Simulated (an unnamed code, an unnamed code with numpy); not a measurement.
# BaTiO3: deformation potentials from strained cells, part 2 of 2

Aim: how do the band edges of BaTiO3 move and split under small strains? The cell was relaxed beforehand at this level; its volume lies 2.7 % under that of the starting entry.

unnamed code; DFT PBEsol, scalar-relativistic, plane waves, PAW; PAW set soft_1.

So far. Step 7 (Strained cell: along z, -0.5 %): The run ends at a pressure of 0.92 GPa. Step 8 (Strained cell: shear along [111], +0.5 %): The run ends at a pressure of 0.03 GPa.

## 9. Strained cell: shear along [111], -0.5 %

The opposite sign, so that central differences cancel the even orders.

The cell differs from the one that the last finished run ended in (α 89.4 → 90.6°, β 89.4 → 90.6°, γ 89.4 → 90.6°).

input.yaml

```yaml
crystal:
  lattice:
    - [3.9699304381, -0.0198496522, -0.0198496522]
    - [-0.0198496522, 3.9699304381, -0.0198496522]
    - [-0.0198496522, -0.0198496522, 3.9699304381]
  atoms:
    - { symbol: Ba, position: [0.5, 0.5, 0.5] }
    - { symbol: Ti, position: [0.0, 0.0, 0.0] }
    - { symbol: O, position: [0.5, 0.0, 0.0] }
    - { symbol: O, position: [0.0, 0.5, 0.0] }
    - { symbol: O, position: [0.0, 0.0, 0.5] }
kpoints:
  mp_grid: { grid: [6, 6, 6] }
hamiltonian:
  xc: pbesol
  pseudopotentials: { kind: paw, paw: { folder: soft_1 }, xc_functional: pbe }
scf:
  occupations: { method: gaussian, width: 0.01 }
  n_extra_bands: 9
output:
  forces: true
  stress: true
  eigenvalues: true
  eigenstates: { kpoints: [[0.0, 0.0, 0.0], [0.5, 0.5, 0.5]] }
  write_potential: true
  volumetric_format: npy
basis:
  ecutwfc: 600.0
```

Run with:

```console
dft run input.yaml --threads 4 --pin off --max-ram 10240MiB --backend cpu --events-out ev --progress --plain --runs-dir out
```

Numbers of over 12 decimals in the logs are rounded to 6 here.

Output:

```text
[...]
Crystal: 5 atoms, lattice volume = 62.563 Å³
Basis set: ecut = 600 eV, 2103 PW (Γ), exchange–correlation on 64×64×64 points (8 copies of the dense FFT grid, shifted against one another)
Bands: 29, of which v1, the nominal top of the filled ones, is band 20 counted from 1 (19 counted from 0)
Symmetry: 12 space group operations
[...]
k-points: 32 of 216
[...]
k-point 0: bands = [... 16 lower, 9.3263, 10.3756, 10.3756, 10.4634, 12.2568, 12.3103, 12.3103, 14.6543, ... 5 higher]
  k-point 1: bands = [... 16 lower, 9.0811, 9.7520, 10.1747, 10.2473, 12.3260, 12.8275, 12.8565, 14.6569, ... 5 higher]
  k-point 2: bands = [... 16 lower, 8.7234, 8.8678, 9.8813, 9.9678, 12.3982, 13.7221, 13.7429, 14.6604, ... 5 higher]
  k-point 31: bands = [... 16 lower, 8.2078, 10.4664, 10.4664, 10.4948, 14.8306, 14.8654, 14.8654, 17.2665, ... 5 higher]
[key lines of the parts left out:]
SCF converged after 7 iterations
Free energy (F): -10027.630400 eV
Fermi energy:    11.375805 eV
P = ⅓ Tr σ = 0.0305 GPa (0.305 kbar)
```

Elapsed: 3.5 s, on 4 threads of Arm Neoverse N1, shared host; peak memory 0.45 GiB.

From the run's Fermi level; bands 1 to 20 are filled. Levels at the listed points:

```
 k1   k2   k3  band 18 (eV)  band 19 (eV)  band 20 (eV)  band 21 (eV)  band 22 (eV)  band 23 (eV)
  0    0    0            -1            -1       -0.9124         0.881        0.9345        0.9345
0.5  0.5  0.5       -0.9095       -0.9095        -0.881         3.455          3.49          3.49
```

The run ends at a pressure of 0.03 GPa.

## 10. Deformation potentials

Levels of different cells share no zero. Differences between bands need none; single edges are taken against the potential at the nuclei and a deep semicore band.

This step: DFT PBEsol, scalar-relativistic, plane waves, PAW; PAW set soft_1 (unnamed code with numpy post-processing).

Numbers from this step:

- bulk modulus: 180.4 GPa
- conduction volume potential: 2.49 eV, from the deepest semicore band
- valence volume potential: 4.54 eV, from the deepest semicore band
- C11: 319.5 GPa
- C12: 110.8 GPa
- C44: 125.7 GPa
- effective acoustic potentials: 2.49 eV, electrons, as the scattering model takes them: the volume part, with a shear part where a uniaxial potential or b and d were obtained; below cubic symmetry the r.m.s. over the strain directions that were run, each counted once
- volume deformation potential of the gap: -2.05 eV, dE_gap/dlnV
- pressure coefficient of the gap: 11.4 meV/GPa

Central differences at +-0.005; hydro per unit volume strain; trig: xy = yz = xz; mean over a degenerate set; potential at the nuclei: smooth potential under a Gaussian of 0.2 Å, mean over atoms; neither reference gives absolute potentials. Deformation, by row:

```
strain        band  point  kx (Å⁻¹)  ky (Å⁻¹)  kz (Å⁻¹)  dE/d(strain), from the electrostatic potential at the nuclei (eV)  the same from the deepest semicore band (eV)  lowest branch less the mean (eV)  highest branch less the mean (eV)
 hydro  conduction      Γ         0         0         0                                                              0.738                                          2.49                                 0                                  0
 hydro     valence      R    -0.791    -0.791    -0.791                                                              2.788                                          4.54                                 0                                  0
    zz  conduction      Γ         0         0         0                                                              0.739                                          2.49                            -0.617                              1.234
    zz     valence      R    -0.791    -0.791    -0.791                                                              2.789                                          4.54                            -0.875                               1.75
  trig  conduction      Γ         0         0         0                                                              0.001                                         0.002                            -3.575                              7.151
  trig     valence      R    -0.791    -0.791    -0.791                                                             -0.002                                        -0.001                            -3.899                               1.95
```

One per cent more volume, by uniform scaling, moves the gap of 1.82 eV by -20 meV.

## 11. Results

* bulk modulus: 180.4 GPa
* conduction volume potential: 2.49 eV, from the deepest semicore band
* valence volume potential: 4.54 eV, from the deepest semicore band
* C11: 319.5 GPa
* C12: 110.8 GPa
* C44: 125.7 GPa
* effective acoustic potentials: 2.49 eV, electrons, as the scattering model takes them: the volume part, with a shear part where a uniaxial potential or b and d were obtained; below cubic symmetry the r.m.s. over the strain directions that were run, each counted once
* volume deformation potential of the gap: -2.05 eV, dE_gap/dlnV
* pressure coefficient of the gap: 11.4 meV/GPa

**Reading.** The gap changes by -2.05 eV per unit of uniform volume strain, and by 11 meV per GPa of hydrostatic pressure. Uniform shrinking of the cell opens the gap. Differences between bands need no reference. Shifts of a single edge depend on the reference, and neither one used here is absolute. Spin–orbit coupling is left out, which can shift and split bands of the heavier elements. A zone-centre mode is imaginary: this structure is unstable and would distort. The PAW files were made for PBE, whichever functional acts on the valence electrons.

[Launcher and loader lines and one remark on files are left out of these logs.]

[Logs are printed without paths, hosts, clocks, repeated set-up lines and the standing remarks that a program may print on its own settings, such as how far it seeks lower states.]

[Hosts, paths, dates, database ids (printed as entryN), source tags and the programs' standing remarks are cut or masked in the printed files.]
